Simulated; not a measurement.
## LuAsO4 (I4_1/amd): the host for defect calculations

Before any defect goes in: LuAsO4 (I4_1/amd) at rest, and how it screens a charge.

Main program and level: unnamed code; plane-wave PAW DFT, LDA; relaxation of the host's cell and atoms; PAW set soft_1, in the first sound run; inputs show where later runs differ.

**1. The structure**

The structure is tetragonal, space group I4_1/amd (No. 141). The conventional cell has a = 6.911 Å, b = 6.911 Å, c = 6.219 Å, α = 90.00°, β = 90.00°, γ = 90.00°. Nearest to Lu lie 8 O at 2.23 to 2.37 Å. Nearest to As lie 4 O at 1.69 Å. Nearest to O lie 1 As at 1.69 Å and 2 Lu at 2.23 to 2.37 Å. Farther neighbours and most contacts between anions are not listed.

**2. Host cell relaxation**

Lattice and positions are set free, within the symmetry that the program keeps.

Contents of cell/input.yaml:

```yaml
crystal:
  lattice:
    - [-3.455371, 3.455371, 3.1094977]
    - [3.455371, -3.455371, 3.1094977]
    - [3.455371, 3.455371, -3.1094977]
  atoms:
    - { symbol: Lu, position: [0.0, 0.0, 0.0] }
    - { symbol: Lu, position: [0.75, 0.25, 0.5] }
    - { symbol: As, position: [0.25, 0.75, 0.5] }
    - { symbol: As, position: [0.5, 0.5, 0.0] }
    - { symbol: O, position: [0.50475125, 0.32053116, 0.18422009] }
    - { symbol: O, position: [0.07053116, 0.38631107, 0.31577991] }
    - { symbol: O, position: [0.07053116, 0.75475125, 0.68422009] }
    - { symbol: O, position: [0.13631107, 0.32053116, 0.81577991] }
    - { symbol: O, position: [0.67946884, 0.86368893, 0.18422009] }
    - { symbol: O, position: [0.24524875, 0.92946884, 0.31577991] }
    - { symbol: O, position: [0.61368893, 0.92946884, 0.68422009] }
    - { symbol: O, position: [0.67946884, 0.49524875, 0.81577991] }
basis:
  ecutwfc: 420
  xc_grid: 2
hamiltonian:
  xc: lda
  pseudopotentials: { kind: paw, paw: { folder: soft_1 }, xc_functional: pbe }
kpoints:
  mp_grid: { grid: [6, 6, 6] }
scf:
  occupations: { method: fixed }
  max_iter: 100
relax:
  f_tol: 0.005
  max_steps: 60
  cell: {}
output:
  forces: true
  stress: true
checkpoint:
  write: "../cell.run"
  compress: false
  write_wavefunctions: false
  write_every: 100000
```

The run is started by

```sh
$ dft run input.yaml --threads 4 --pin off --max-ram 15073MiB --backend cpu --events-out ev --progress --plain --runs-dir out
```

Numbers of over 12 decimals in the logs are rounded to 6 here.

Log:

```text
[... repeated set-up lines and file paths are left out, and long positions are rounded to six places ...]
Engine: dft, aarch64-unknown-linux-gnu
Pseudopotentials: kind: paw
Pseudopotential: Lu, paw, valence charge 25, recommended cutoff 420 eV (normal), soft_1/Lu.paw
Pseudopotential: As, paw, valence charge 15, recommended cutoff 420 eV (normal), soft_1/As.paw
Pseudopotential: O, paw, valence charge 6, recommended cutoff 420 eV (normal), soft_1/O.paw
Functional definition: SPW92
  exchange = slater_x
  correlation = pw_c
Crystal: 12 atoms, lattice volume = 148.504 Å³
Basis set: ecut = 420 eV, 2895 PW (Γ), exchange–correlation on 80×80×80 points (8 copies of the dense FFT grid, shifted against one another)
Bands: 77, of which v1, the nominal top of the filled ones, is band 64 counted from 1 (63 counted from 0)
Symmetry: 16 space group operations
Space group: I41/amd (ITA 141), of the structure as read, at distance tolerance 5.3e-5 Å
k-points: 30 of 216
Non-local potential: Lu, projectors of the file, l = 0: 3, l = 1: 2, l = 2: 2, l = 3: 3
Non-local potential: As, projectors of the file, l = 0: 2, l = 1: 2, l = 2: 3, l = 3: 1
Non-local potential: O, projectors of the file, l = 0: 2, l = 1: 2, l = 2: 1
PAW form: soft (Blöchl's): semilocal exchange-correlation on the pseudo side does not see the compensation charge
PAW frozen core: Lu, regenerated for the run's functional, and the local potential with it (the file was generated under x = pbe(κ = 0.804, μ = 0.219515), c = pbe(β = 0.066725))
PAW frozen core: As, regenerated for the run's functional, and the local potential with it (the file was generated under x = pbe(κ = 0.804, μ = 0.219515), c = pbe(β = 0.066725))
PAW frozen core: O, regenerated for the run's functional, and the local potential with it (the file was generated under x = pbe(κ = 0.804, μ = 0.219515), c = pbe(β = 0.066725))
PAW one-centre angular grid: Lu, 590 points (default); XC on 64 Gauss nodes
PAW one-centre angular grid: As, 590 points (default); XC on 64 Gauss nodes
PAW one-centre angular grid: O, 110 points (default); XC on 64 Gauss nodes
Initial density: superposition of atomic densities (chi_scale 0.1, normalization cell, long waves kept (reshape's long-wave potential 0.02 eV rms))
Initial wavefunctions: pseudopotential atomic-orbital guess
Functional: x = slater, c = lda
SCF iter   1: F=—  HF=-42997.221883 eV  |F-HF|=—  |Δ(HF+E_count)|=         —  Δρ=1.13e-1  dr2=3.58e1  ethr=3.10e-3  ⟨swp⟩=5.0  Hψ=7990  notcnv=0  defer=200
preconditioner: auto → Resta (q_TF=auto, 2.662 Å⁻¹)  ε∞=3.9  [insulator: Δε(μ)=4.073 eV  Ē_g=19.775 eV  n_scr=46 (ndim 8)  ℏωp=33.9 eV  f_vac=0.025  ε∞_Penn≈3.9]
SCF iter   2: F=—  HF=-42987.895873 eV  |F-HF|=—  |Δ(HF+E_count)|=    9.33e0  Δρ=4.38e-2  dr2=5.05e0  ethr=3.10e-3  ⟨swp⟩=4.8  Hψ=6556  notcnv=0  defer=313
SCF iter   3: F=—  HF=-42986.289856 eV  |F-HF|=—  |Δ(HF+E_count)|=    1.61e0  Δρ=3.02e-2  dr2=1.61e0  ethr=3.10e-3  ⟨swp⟩=4.4  Hψ=6476  notcnv=0  defer=316
SCF iter   4: F=—  HF=-42985.129407 eV  |F-HF|=—  |Δ(HF+E_count)|=    1.16e0  Δρ=1.10e-2  dr2=1.53e-1  ethr=1.26e-3  ⟨swp⟩=3.1  Hψ=6354  notcnv=0  defer=327
SCF iter   5: F=—  HF=-42985.201683 eV  |F-HF|=—  |Δ(HF+E_count)|=   7.23e-2  Δρ=7.25e-3  dr2=6.37e-2  ethr=1.19e-4  ⟨swp⟩=3.9  Hψ=5845  notcnv=0  defer=327
SCF iter   6: F=—  HF=-42985.178355 eV  |F-HF|=—  |Δ(HF+E_count)|=   2.33e-2  Δρ=1.60e-3  dr2=3.77e-3  ethr=4.98e-5  ⟨swp⟩=3.3  Hψ=4594  notcnv=0  defer=330
SCF iter   7: F=—  HF=-42985.178473 eV  |F-HF|=—  |Δ(HF+E_count)|=   1.18e-4  Δρ=6.70e-4  dr2=7.84e-4  ethr=2.95e-6  ⟨swp⟩=3.8  Hψ=5993  notcnv=0  defer=330
SCF iter   8: F=—  HF=-42985.178727 eV  |F-HF|=—  |Δ(HF+E_count)|=   2.55e-4  Δρ=3.17e-4  dr2=1.20e-4  ethr=6.13e-7  ⟨swp⟩=2.2  Hψ=4106  notcnv=0  defer=330
SCF iter   9: F=—  HF=-42985.178720 eV  |F-HF|=—  |Δ(HF+E_count)|=   7.96e-6  Δρ=1.07e-4  dr2=1.47e-5  ethr=9.39e-8  ⟨swp⟩=3.0  Hψ=4583  notcnv=0  defer=326
SCF iter  10: F=—  HF=-42985.178714 eV  |F-HF|=—  |Δ(HF+E_count)|=   5.73e-6  Δρ=1.48e-5  dr2=3.66e-7  ethr=1.14e-8  ⟨swp⟩=3.4  Hψ=5727  notcnv=0  defer=265
SCF iter  11: F=-42985.178714 eV  HF=-42985.178714 eV  |F-HF|=3.22e-8  |Δ(HF+E_count)|=   3.18e-8  Δρ=4.36e-6  dr2=2.56e-8  ethr=7.81e-11  ⟨swp⟩=7.0  Hψ=13143  notcnv=0
SCF 1 converged in 11 iterations: F = -42985.178714 eV  dr2 = 2.56e-8
  greatest PAW one-centre occupation: 1.000 electrons in one spin orbital (limit 2), on the As atom at site 3 (counted from 0), in its partial waves of l = 2
relax step   1: F+E_penalty+E_count = -42985.17871380 eV  Δ(F+E_penalty+E_count) = +0.000e0 eV  max|allowed force component| = 2.146e-1 eV/Å  Δτ_max = 0.0000 Å  P = -3.803 GPa  Ω = 148.504 Å³  (11 SCF iters, dr2 threshold 1.00e-7 eV, accepted)
[... the SCF cycles and remarks between the steps are left out from here to the last step ...]
relax step   2: F+E_penalty+E_count = -42985.22128904 eV  Δ(F+E_penalty+E_count) = -4.258e-2 eV  max|allowed force component| = 1.914e-1 eV/Å  Δτ_max = 0.0084 Å  P = -0.105 GPa  Ω = 145.309 Å³  energy of the carried Pulay correction = +1.269e-2 eV  (7 SCF iters, dr2 threshold 1.20e-6 eV, accepted)
relax step   3: F+E_penalty+E_count = -42985.22584785 eV  Δ(F+E_penalty+E_count) = -4.559e-3 eV  max|allowed force component| = 1.249e-2 eV/Å  Δτ_max = 0.0059 Å  P = -0.037 GPa  Ω = 145.632 Å³  energy of the carried Pulay correction = +1.139e-2 eV  (5 SCF iters, dr2 threshold 1.20e-6 eV, accepted)
relax step   4: F+E_penalty+E_count = -42985.22590257 eV  Δ(F+E_penalty+E_count) = -5.472e-5 eV  max|allowed force component| = 3.415e-3 eV/Å  Δτ_max = 0.0003 Å  P = -0.008 GPa  Ω = 145.639 Å³  energy of the carried Pulay correction = +1.137e-2 eV  (4 SCF iters, dr2 threshold 9.82e-8 eV, accepted)
relax step   5: F+E_penalty+E_count = -42985.22588937 eV  Δ(F+E_penalty+E_count) = +1.320e-5 eV  max|allowed force component| = 1.134e-3 eV/Å  Δτ_max = 0.0003 Å  P = -0.002 GPa  Ω = 145.644 Å³  energy of the carried Pulay correction = +1.134e-2 eV  (5 SCF iters, dr2 threshold 8.69e-9 eV, accepted)
relax step   6: F+E_penalty+E_count = -42985.21574420 eV  Δ(F+E_penalty+E_count) = +1.015e-2 eV  max|allowed force component| = 1.273e-3 eV/Å  Δτ_max = 0.0000 Å  P = -0.109 GPa  Ω = 145.644 Å³  stress off target by 1.64e-1 GPa  SCF on the basis re-selected at this cell (its energy is not comparable with the rows above)  (7 SCF iters)
relax step   7: F+E_penalty+E_count = -42985.21609279 eV  Δ(F+E_penalty+E_count) = -3.486e-4 eV  max|allowed force component| = 2.394e-4 eV/Å  Δτ_max = 0.0002 Å  P = -0.010 GPa  Ω = 145.563 Å³  energy of the carried Pulay correction = +3.109e-4 eV  (5 SCF iters, dr2 threshold 6.69e-8 eV, accepted)
iter 1 solved again at ethr=2.86e-7 eV; its pass at ethr=3.10e-3 eV (dr2=3.67e-4 eV) is discarded
SCF iter   1: F=—  HF=-42985.215876 eV  |F-HF|=—  |Δ(HF+E_count)|=         —  Δρ=6.37e-6  dr2=3.77e-8  ethr=2.86e-7  ⟨swp⟩=5.3  Hψ=18020  notcnv=0  defer=330
eigensolver tolerance schedule: the retry pair's looser diagonalisation over-reported the residual by 9720.40 of it (diagonalisation noise at 8.80 of the residual, at the tolerance the schedule requests for it); [...]
SCF iter   2: F=—  HF=-42985.215876 eV  |F-HF|=—  |Δ(HF+E_count)|=   1.40e-8  Δρ=4.69e-6  dr2=2.73e-8  ethr=2.95e-11  ⟨swp⟩=4.6  Hψ=7645  notcnv=0  defer=328
SCF iter   3: F=—  HF=-42985.215876 eV  |F-HF|=—  |Δ(HF+E_count)|=   4.42e-9  Δρ=2.25e-6  dr2=8.93e-9  ethr=2.13e-11  ⟨swp⟩=2.1  Hψ=4030  notcnv=0  defer=328
SCF iter   4: F=—  HF=-42985.215876 eV  |F-HF|=—  |Δ(HF+E_count)|=   1.14e-9  Δρ=1.07e-6  dr2=1.11e-9  ethr=6.98e-12  ⟨swp⟩=3.0  Hψ=5645  notcnv=0  defer=328
SCF iter   5: F=—  HF=-42985.215876 eV  |F-HF|=—  |Δ(HF+E_count)|=   1.24e-9  Δρ=4.85e-7  dr2=3.81e-10  ethr=1.00e-12  ⟨swp⟩=3.0  Hψ=5093  notcnv=0  defer=328
SCF iter   6: F=-42985.215876 eV  HF=-42985.215876 eV  |F-HF|=2.18e-11  |Δ(HF+E_count)|=  7.28e-12  Δρ=1.76e-7  dr2=6.50e-11  ethr=1.00e-12  ⟨swp⟩=5.6  Hψ=13189  notcnv=0
SCF 8 converged in 6 iterations: F = -42985.215876 eV  dr2 = 6.50e-11
relax step   8: F+E_penalty+E_count = -42985.21587622 eV  Δ(F+E_penalty+E_count) = +2.166e-4 eV  max|allowed force component| = 1.982e-4 eV/Å  Δτ_max = 0.0000 Å  P = -0.011 GPa  Ω = 145.563 Å³  stress off target by 1.32e-2 GPa  SCF on the basis re-selected at this cell (its energy is not comparable with the rows above)  (6 SCF iters)
basis re-selected at this cell: Δ(F+E_penalty+E_count) = +2.166e-4 eV, ΔP = -0.001 GPa vs the last step (what re-selecting the basis moved, of the pressure what is left beyond the Pulay correction that the steps carried, after the strain that the cell walked [...]
SCF converged after 6 iterations
Free energy (F): -42985.215876 eV
Harris-Foulkes:  -42985.215876 eV  (|F-HF|=2.18e-11)
Internal energy: -42985.215876 eV  (E = F + TS)
E sigma→0 (E₀):  -42985.215876 eV
Fermi energy:    8.335275 eV
--- Per-component energies (eV) ---
  E_band       = -582.784442
  E_kinetic    = 2385.855170
  E_local      = -21181.395980  (includes V_loc(G=0)·N_el)
  E_nonlocal   = 1052.104057
  E_hartree    = 9303.536060
  E_xc         = -1117.221375
  E_vxc        = -1379.195912  (∫ρ·V_xc dr)
  E_paw        = -19453.138606  (= ΣΔE_a)
  E_vpaw       = -67.229525  (= ΣTr[D̂ρ^β])
  E_aug_tail   = 0.006301  (compensation charges beyond the density's cutoff)
  E_ewald      = -13984.523873
  E_core_change = 9.562370  (= ΣΔE_core)
  E_smearing   = -0.000000  (= −TS)
  E_closure    = 0.000000  (closes the sum)
  Σ components = -42985.215876   (vs F -42985.215876, Δ=0.00e0)
--- Forces (eV/Å), atoms counted from 1 ---
  atom   1  Lu     0.00000000    -0.00000000     0.00000000
  atom   2  Lu     0.00000000    -0.00000000     0.00000000
  atom   3  As     0.00000000     0.00000000     0.00000000
  atom   4  As    -0.00000000    -0.00000000     0.00000000
  atom   5  O      0.00000000    -0.00019824    -0.00006096
  atom   6  O      0.00019824    -0.00000000    -0.00006096
  atom   7  O     -0.00019824    -0.00000000    -0.00006096
  atom   8  O      0.00000000     0.00019824    -0.00006096
  atom   9  O     -0.00019824     0.00000000     0.00006096
  atom  10  O      0.00000000     0.00019824     0.00006096
  atom  11  O     -0.00000000    -0.00019824     0.00006096
  atom  12  O      0.00019824     0.00000000     0.00006096
  max |Σ_I F_I| component: 4.34e-19 eV/Å
--- Stress (GPa, compression-positive) ---
       -0.009973       0.000000      -0.000000
        0.000000      -0.009973       0.000000
       -0.000000      -0.000000      -0.013157
  P = ⅓ Tr σ = -0.0110 GPa (-0.110 kbar)
--- Relaxed structure (6 steps of the walk, 6 accepted, 2 SCFs on fresh bases) ---
  F+E_penalty+E_count = -42985.21587622 eV   max|allowed force component| = 1.982e-4 eV/Å   (the final SCF, on the basis selected at the relaxed cell)
  cell:  # Å, volume = 145.5634 Å³
    - [-3.434816, 3.434816, 3.084503]
    - [3.434816, -3.434816, 3.084503]
    - [3.434816, 3.434816, -3.084503]
  atoms:
    - { symbol: Lu, position: [0, 0, 0] }
    - { symbol: Lu, position: [0.750000, 0.250000, 0.500000] }
    - { symbol: As, position: [0.250000, 0.750000, 0.500000] }
    - { symbol: As, position: [0.5, 0.5, 0] }
    - { symbol: O, position: [0.503905, 0.319960, 0.183945] }
    - { symbol: O, position: [0.069960, 0.386015, 0.316055] }
    - { symbol: O, position: [0.069960, 0.753905, 0.683945] }
    - { symbol: O, position: [0.136015, 0.319960, 0.816055] }
    - { symbol: O, position: [0.680040, 0.863985, 0.183945] }
    - { symbol: O, position: [0.246095, 0.930040, 0.316055] }
    - { symbol: O, position: [0.613985, 0.930040, 0.683945] }
    - { symbol: O, position: [0.680040, 0.496095, 0.816055] }
```

The job ended after 42 s (4 threads of Arm Neoverse V2, shared host; peak memory 0.71 GiB).

The steps of the relaxation:

| step | energy less that of the first step (eV) | largest force component (eV/Å) | pressure (GPa) | volume (Å³) |
| --- | --- | --- | --- | --- |
| 1 | 0.0000 | 0.2146 | -3.80 | 148.50 |
| 2 | -0.0426 | 0.1914 | -0.11 | 145.31 |
| 3 | -0.0471 | 0.0125 | -0.04 | 145.63 |
| 4 | -0.0472 | 0.0034 | -0.01 | 145.64 |
| 5 | -0.0472 | 0.0011 | 0.00 | 145.64 |
| 6 | -0.0370 | 0.0013 | -0.11 | 145.64 |
| 7 | -0.0374 | 0.0002 | -0.01 | 145.56 |
| 8* | -0.0372 | 0.0002 | -0.01 | 145.56 |

Relaxation steps marked * repeat the geometry before them on a plane-wave basis chosen anew for their cell, so energy and pressure can jump there. The log counts 2 steps on a newly chosen plane-wave basis, not all of them marked here; energy and pressure can jump at such steps.

The run keeps the 16 symmetry operations that it works with, so distortions that break them were not tested.

| conventional cell, symmetrised | before | after | change |
| --- | --- | --- | --- |
| a (Å) | 6.911 | 6.870 | -0.6 % |
| b (Å) | 6.911 | 6.870 | -0.6 % |
| c (Å) | 6.219 | 6.169 | -0.8 % |
| volume (Å³/atom) | 12.38 | 12.13 | -2.0 % |

Numbers from this step:

```yaml
pressure: -0.01103 GPa
```

The relaxation ends with a largest force component of 2.0e-4 eV/Å and a pressure of -0.01 GPa.

(Part 1 of 3 ends here.)

[Logs are printed without paths, hosts, clocks, repeated set-up lines and the standing remarks that a program may print on its own settings, such as how far it seeks lower states.]

[Hosts, paths, dates, database ids (printed as entryN), source tags and the programs' standing remarks are cut or masked in the printed files.]

[Runs of the host that timed out are not shown.]

[For some hosts the program warned that the k-mesh of the response run may be too coarse for force constants and the static dielectric constant; such warnings are not always shown.]
